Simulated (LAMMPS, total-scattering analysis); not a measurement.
# From input file to S(Q): Mg32Si68

Aim: the structure of Mg32Si68 at 1790 K, and the X-ray and neutron patterns it would give.

Method: classical molecular dynamics (LAMMPS) with the MEAM Al-Si-Mg-Cu-Fe potential (Jelinek et al., Phys. Rev. B 85, 245102 (2012)). Composition: Mg 32.3, Si 67.7 atom %; 600 atoms.

## The run

The step of 2 fs has to resolve the fastest vibration, that of the lightest atoms and stiffest bonds. The random start is relaxed with capped moves and melted at fixed volume, so that it is forgotten as far as a few ps allow.

in.lmp:

```
# melt and quench of Mg32Si68
units metal
atom_style atomic
boundary p p p
region box block 0 23.0445 0 23.0445 0 23.0445
create_box 2 box
mass 1 24.3050   # Mg
mass 2 28.0850   # Si
create_atoms 1 random 194 2248 NULL overlap 1.97 maxtry 2000
create_atoms 2 random 406 2255 NULL overlap 1.97 maxtry 2000
pair_style meam
pair_coeff * * library.meam AlS SiS MgS CuS FeS AlSiMgCuFe.meam MgS SiS
neigh_modify delay 0 every 1 check yes
thermo_style custom step time temp pe press density
thermo_modify norm yes
timestep 0.002
thermo 100
minimize 1e-4 1e-4 200 2000
reset_timestep 0
velocity all create 2280 2249 mom yes dist gaussian
fix lim all nve/limit 0.05
fix lan all langevin 2280 2280 0.2 2250 zero yes
thermo 500
run 1000 post no
unfix lim
unfix lan
thermo 1333
fix md all nvt temp 2280 2280 0.2
run 4000 post no
unfix md
thermo 245
fix md all npt temp 2280 1790 0.2 iso 0 0 2
run 1225 post no
unfix md
thermo 1250
fix md all npt temp 1790 1790 0.2 iso 0 0 2
run 2500 post no
unfix md
print "== production at 1790 K"
dump d all custom 200 s0.traj id type xu yu zu
dump_modify d sort id format float %.3f
thermo 100
fix md all npt temp 1790 1790 0.2 iso 0 0 2
run 4000 post no
unfix md
undump d
```

```console
$ lmp -in in.lmp -log none -nocite
```

```text
[a thinned log: between the lines shown up to 5 are left out unmarked, longer gaps are marked]
LAMMPS (22 Jul 2025 - Update 4)
Created orthogonal box = (0 0 0) to (23.0445 23.0445 23.0445)
Created 194 atoms
Created 406 atoms
   Step          Time           Temp          PotEng         Press         Density
         0   0              0             -1.5173102      404967.46      2.1870598
        59   0.118          0             -3.2211214      24103.359      2.1870598
Loop time of 0.277062 s on 1 MPI rank(s) for 59 steps with 600 atoms
Minimization stats:
  Stopping criterion = energy tolerance
  Energy initial, next-to-last, final =
     -1.51731019360969  -3.22099866479684  -3.22112140323562
  Force two-norm initial, final = 298.64142 8.5805294
  Iterations, force evaluations = 59 85
       500   1              2081.8923     -3.0704275      54297.739      2.1870598
      1000   2              2000.8062     -3.0886657      51548.705      2.1870598
      5000   10             2243.9415     -3.0476584      57059.16       2.1870598
      5145   10.29          2041.504      -3.0381464      16999.435      2.0058816
      6125   12.25          1822.378      -2.9996357     -2820.2214      1.7813397
      6225   12.45          1792.4229     -2.9962089      3682.6643      1.7921228
      8725   17.45          1775.308      -3.0404694      1404.0915      1.8691998
Loop time of 7.26999 s on 1 MPI rank(s) for 2500 steps with 600 atoms
== production at 1790 K (one thermo line in eight is kept)
   Step          Time           Temp          PotEng         Press         Density
      8725   17.45          1775.308      -3.0404694      1404.0915      1.8691998
      9500   19             1695.5595     -3.0320788     -2390.9817      1.8575386
     10300   20.6           1714.9939     -3.0361008     -1917.6425      1.8558099
     11100   22.2           1825.7703     -3.0155866     -4721.8457      1.8225795
     11900   23.8           1688.5068     -3.0170189      2476.7287      1.8087476
     12700   25.4           1890.2168     -3.0336552      85.731906      1.8600478
Loop time of 11.6793 s on 1 MPI rank(s) for 4000 steps with 600 atoms
```

It took 41 s on 1 thread of Arm Neoverse V1, on a shared host, peak memory 0.1 GiB.

## Analysis

The totals are in Faber–Ziman form. Below 4 Å⁻¹ the partials are summed on the cell's own reciprocal vectors (from 0.26 Å⁻¹) and folded with a Gaussian of σ = 0.07 Å⁻¹; above it they are transforms of g(r) out to 12.1 Å, tapered over the last 40 %. X-rays take neutral-atom form factors, neutrons coherent lengths (Mg 5.375, Si 4.15071 fm). G(r) = 4πrρ₀[g(r) − 1] carries the resolution of a Lorch-windowed transform up to 30 Å⁻¹. The patterns are simulated, not measured. The potential was fitted to crystals; liquid densities are rough. It is averaged over 20 frames.

| T (K) | state | density (g/cm³) | first clear X-ray maximum (Å⁻¹) | its height (X-ray) | first clear neutron maximum (Å⁻¹) | its height (neutron) | Si–Si (Å) | Si around Si | Mg–Si (Å) | held | D over the elements, rough (10⁻⁹ m²/s) |
| --- | --- | --- | --- | --- | --- | --- | --- | --- | --- | --- | --- |
| 1790 | liquid | 1.841 | 2.68 | 1.47 | 2.68 | 1.45 | 2.54 | 4.56 | 2.90 | pressure | 10 to 11 |

neutron S(Q):

```csv
Q (Å⁻¹),1790 K
0.8,0.12
1.1,0.12
1.4,0.19
1.7,0.41
2.0,0.75
2.3,1.13
2.6,1.43
2.9,1.38
3.2,1.09
3.5,0.88
3.8,0.78
4.1,0.82
4.4,0.94
4.7,1.07
5.0,1.14
5.3,1.10
5.6,1.02
5.9,0.96
6.2,0.93
6.5,0.95
6.8,0.98
7.1,1.02
7.4,1.04
7.7,1.03
8.0,1.01
8.3,0.99
8.6,0.99
8.9,0.99
```

At 1790 K the maxima of S(Q), Q in Å⁻¹ (height), are X-ray: 2.68 (1.47), 5.04 (1.15); neutron: 2.68 (1.45), 5.01 (1.14). Its shells:

| pair | first peak (Å) | g there | first minimum (Å) | g there | neighbours | X-ray weight (f = Z) | neutron weight |
| --- | --- | --- | --- | --- | --- | --- | --- |
| Si–Si | 2.54 | 2.6 | 3.42 | 0.81 | 4.6 | 0.50 | 0.38 |
| Mg–Si | 2.90 | 2.5 | 3.60 | 0.83 | 5.8 Si per Mg, 2.8 Mg per Si | 0.41 | 0.47 |
| Mg–Mg | 4.84 | 1.4 | 6.08 | 0.83 | 12.4 | 0.08 | 0.15 |

The tapered transform alone would put 1.46 at the neutron maximum of 2.68 Å⁻¹, where the reciprocal vectors give 1.45; the two routes agree.

**Reading.** The first Si–Si shell holds 4.6 Si at 2.54 Å, with no empty gap behind it, so neighbours come and go. The first Mg–Si shell holds 5.8 Si at 2.90 Å, with no empty gap behind it, so neighbours come and go. In Bhatia–Thornton form S_CC/(c₁c₂) peaks at 1.60 Å⁻¹ with 1.51, the mark of chemical order: unlike neighbours are preferred. The first shell has no clear end (g = 0.81 at its dip), so a neighbour count says little; the tallest of the first maxima of S(Q) has height 1.47 and Q₁r₁ = 7.3 (r₁ = 2.72 Å from G(r)).

[Logs are printed without paths, hosts, clocks, repeated set-up lines and the standing remarks that a program may print on its own settings, such as how far it seeks lower states.]
